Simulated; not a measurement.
## SnSeS (model structure): second-harmonic generation and kin

How strongly does SnSeS (model structure) double the frequency of light? The structure is a model built here, which may or may not match a known phase.

Calculated with an electronic-structure code; DFT, PBE, plane-wave PAW, default files, scalar-relativistic, independent-particle optical response without local fields.

This is a report of a sequence of runs, with most program output left out.

**1. Starting point**

The cell holds 3 atoms: 1 Sn, 1 Se and 1 S. Its edges and angles: a = 3.675 Å, b = 3.675 Å, c = 29.694 Å, α = 90.0°, β = 90.0°, γ = 120.0°. The Se of the upper face replaced by S in a single layer of SnSe2. Vacuum lies along c. The height across the vacuum is the one that the program set for its solve, not the one typed.

**2. Relaxation**

The structure was built or cut out here, so it is relaxed before any spectrum is computed.

This step: DFT, PBE, plane-wave PAW, default files, scalar-relativistic, relaxation.

input.yaml

```yaml
crystal:
  lattice:
    - [3.67525198, 0.0, 0.0]
    - [-1.83762599, 3.18286158, 0.0]
    - [0.0, 0.0, 19.055728]
  atoms:
    - { symbol: Sn, position: [0.0, 0.0, 0.5] }
    - { symbol: Se, position: [0.33333333, 0.66666667, 0.42267724] }
    - { symbol: S, position: [0.66666667, 0.33333333, 0.57732276] }
  periodic: [true, true, false]
kpoints:
  mp_grid: { grid: [8, 8, 1] }
scf:
  occupations: { method: fermi_dirac, width: 0.05 }
hamiltonian:
  xc: pbe
  pseudopotentials: { kind: paw }
output:
  forces: true
  stress: true
relax:
  f_tol: 0.02
  max_steps: 50
  cell: {}
```

Command:

```bash
$ dft run input.yaml --threads 4 --pin off --max-ram 8192MiB --backend cpu --events-out ev --progress --plain --runs-dir out
```

Wall time 7.7 s (4 threads of AMD EPYC 9R45, shared host); peak memory 0.69 GiB.

With the open boundary the program solves in a cell lengthened to 29.7 Å along the normal; volumes below are of that cell.

Step by step:

| step | energy less that of the first step (eV) | largest force component (eV/Å) | volume (Å³) |
| --- | --- | --- | --- |
| 1 | 0.0000 | 1.9944 | 347.35 |
| 2 | -0.1374 | 1.1002 | 354.23 |
| 3 | -0.2288 | 0.2748 | 369.09 |
| 4 | -0.2278 | 0.2524 | 368.73 |
| 5 | -0.2312 | 0.0063 | 368.86 |
| 6* | -0.2323 | 0.0070 | 368.86 |

Relaxation steps marked * repeat the geometry before them on a plane-wave basis chosen anew for their cell, so energy and pressure can jump there. Relaxation step 4 was tried and not accepted.

The run keeps the 6 symmetry operations that it works with, so distortions that break them were not tested.

```csv
cell as run,before,after,change
a (Å),3.675,3.787,+3.1 %
b (Å),3.675,3.787,+3.0 %
```

The atoms that moved most (Å, along periodic axes as changes of fractional coordinates times the final cell, across vacuum about the mean position):

```
atom     dx     dy      dz  length
 Se2  0.000  0.000  -0.089   0.089
 Sn1  0.000  0.000   0.053   0.053
  S3  0.000  0.000   0.037   0.037
```

The relaxed structure:

```
Sn Se S
1.0
     3.78735    0.00000    0.00000
    -1.89367    3.27994    0.00000
     0.00000    0.00000   29.69377
Sn Se S
1 1 1
Direct
  0.00000 0.00000 0.32264
  0.33333 0.66667 0.26825
  0.66667 0.33333 0.37172
```

The relaxation ends with a largest force component of 0.0070 eV/Å.

**3. Ground state and bands**

The self-consistent density comes first; it also tells whether there is a gap, which decides the occupations and the need for a Drude term.

This step: DFT, PBE, plane-wave PAW, default files, scalar-relativistic, ground state.

input.yaml

```yaml
crystal:
  lattice:
    - [3.7873471957, 0.0, 0.0]
    - [-1.8936735978, 3.2799388844, 0.0]
    - [0.0, 0.0, 29.6937659311]
  atoms:
    - { symbol: Sn, position: [0.0, 0.0, 0.3226400217] }
    - { symbol: Se, position: [0.3333333333, 0.6666666667, 0.2682488889] }
    - { symbol: S, position: [0.6666666667, 0.3333333333, 0.371723648] }
  periodic: [true, true, false]
kpoints:
  mp_grid: { grid: [8, 8, 1] }
  band_path:
    path:
      - [0.0, 0.0, 0.0]
      - [0.5, 0.0, 0.0]
      - [0.33333333, 0.33333333, 0.0]
      - [0.0, 0.0, 0.0]
    npoints: 20
scf:
  occupations: { method: fermi_dirac, width: 0.05 }
  n_extra_bands: 7
hamiltonian:
  xc: pbe
  pseudopotentials: { kind: paw }
output:
  forces: true
  stress: true
  populations: true
  write_bands: true
  write_density: true
  write_potential: true
  elf: true
  volumetric_format: npy
```

Wall time 4.5 s (4 threads); peak memory 0.85 GiB.

This step gave:

* free energy: -12396.3900 eV
* Fermi energy: -5.750 eV
* gap by band count: 0.9675 eV
* electrons: 36
* symmetry operations: 6
* gap on the path: 0.9675 eV
* least direct gap on the path: 1.364 eV

There is a gap, 0.97 eV on the path. The cell is left with forces up to 0.01 eV/Å after its relaxation.

**4. Spectrum**

The spectrum is a sum over vertical transitions between filled and empty bands at the fixed density, so many empty bands are needed.

This step: DFT, PBE, plane-wave PAW, default files, scalar-relativistic, independent-particle optical response without local fields.

input.yaml, the sections that differ from step 3:

```yaml
kpoints:
  mp_grid: { grid: [8, 8, 1] }
scf:
  occupations: { method: fixed }
output:
  optics:
    e_range: [0, 12]
    de: 0.05
    sigma: 0.15
    nscf_kmesh: { grid: [15, 15, 1] }
    bands: { spectra_wanted_up_to: 12 }
# crystal, hamiltonian: as in step 3
```

The job ended after 20 s (4 threads; peak memory 1.6 GiB; 75 s of CPU time).

Numbers from this step:

| Item | Value |
| --- | --- |
| static polarisability along x | 4.540 Å |
| onset (0.5 % absorbance, or the direct gap if higher) | 1.425 eV |
| strongest absorbance peak | 4.707 eV |
| peak absorbance | 22.34 % |
| least direct gap on the mesh | 1.380 eV |
| bands summed | 58 |
| spectra valid up to | 17.20 eV |
| program's estimate of the k-sum error in Im epsilon | 0.11 % |
| electrons in the f-sum | 16.18 |

The absorbance of the free sheet, E ∥ x or y has structure finer than the step of the table below, so its rows give means over 0.5 eV, whole bins alone (the curve runs from 0 to 12 eV). Peaks (eV: height): 3.60: 19.6, 4.70: 22.3, 6.40: 16.5, 8.65: 13.6.

The absorbance of the free sheet, E ∥ x or y by photon energy; means over each step:

```csv
photon energy (eV),"absorbance of the free sheet, E ∥ x or y (%)"
0.5,0
1.0,0.00924
1.5,0.771
2.0,2.01
2.5,3.28
3.0,4.87
3.5,15.6
4.0,13.8
4.5,16.8
5.0,16.8
5.5,13.3
6.0,15.0
6.5,15.3
7.0,7.95
7.5,5.50
8.0,6.14
8.5,11.4
9.0,10.4
9.5,7.17
10.0,6.17
10.5,4.77
11.0,4.98
11.5,5.14
```

**5. Second-order susceptibility**

The static χ(2) follows from first-order wave functions by the 2n+1 theorem, local fields included.

This step: DFT, PBE, plane-wave PAW, default files, scalar-relativistic, static second-order response by perturbation theory.

Changes to input.yaml since step 4:

```diff
@@ -17,8 +17,3 @@
   pseudopotentials: { kind: paw }
-output:
-  optics:
-    e_range: [0, 12]
-    de: 0.05
-    sigma: 0.15
-    nscf_kmesh: { grid: [15, 15, 1] }
-    bands: { spectra_wanted_up_to: 12 }
+dielectric:
+  raman: true
```

The job ended after 6.2 min (4 threads; peak memory 2.9 GiB).

Read-outs, printed or worked out from the files:

```
largest chi(2) component at low energy : 44.89 nm pm/V
```

Static second-order susceptibility; symmetry ties some of these components together, cell value times cell height. Chi2, by row:

```csv
component,χ(2) (nm·pm/V)
xxy,44.89
yyy,-44.89
```

**6. Outcome**

| Property | Result |
| --- | --- |
| gap on the path | 0.968 eV |
| least direct gap on the path | 1.36 eV |
| static polarisability along x | 4.54 Å |
| onset (0.5 % absorbance, or the direct gap if higher) | 1.42 eV |
| strongest absorbance peak | 4.71 eV |
| peak absorbance | 22.3 % |
| largest chi(2) component at low energy (second-order susceptibility) | 44.9 nm pm/V |

**Reading.** The largest component at low energy is 44.9 nm pm/V. In the base spectrum excitons and phonon-assisted transitions are missing, and so are local fields; PBE gaps are as a rule too small, which pulls the onset down and the polarisability up. In the base run ε includes the program's bounded estimate of what the bands above those summed add. Spin-orbit coupling is left out although heavy atoms are present. In the base run the cell is 29.7 Å high, and the in-plane polarisability is (ε − 1) times that height over 4π; a run in another cell uses its own height.

[Logs are printed without paths, hosts, clocks, repeated set-up lines and the standing remarks that a program may print on its own settings, such as how far it seeks lower states.]

[Hosts, paths, dates, database ids (printed as entryN), source tags and the programs' standing remarks are cut or masked in the printed files.]
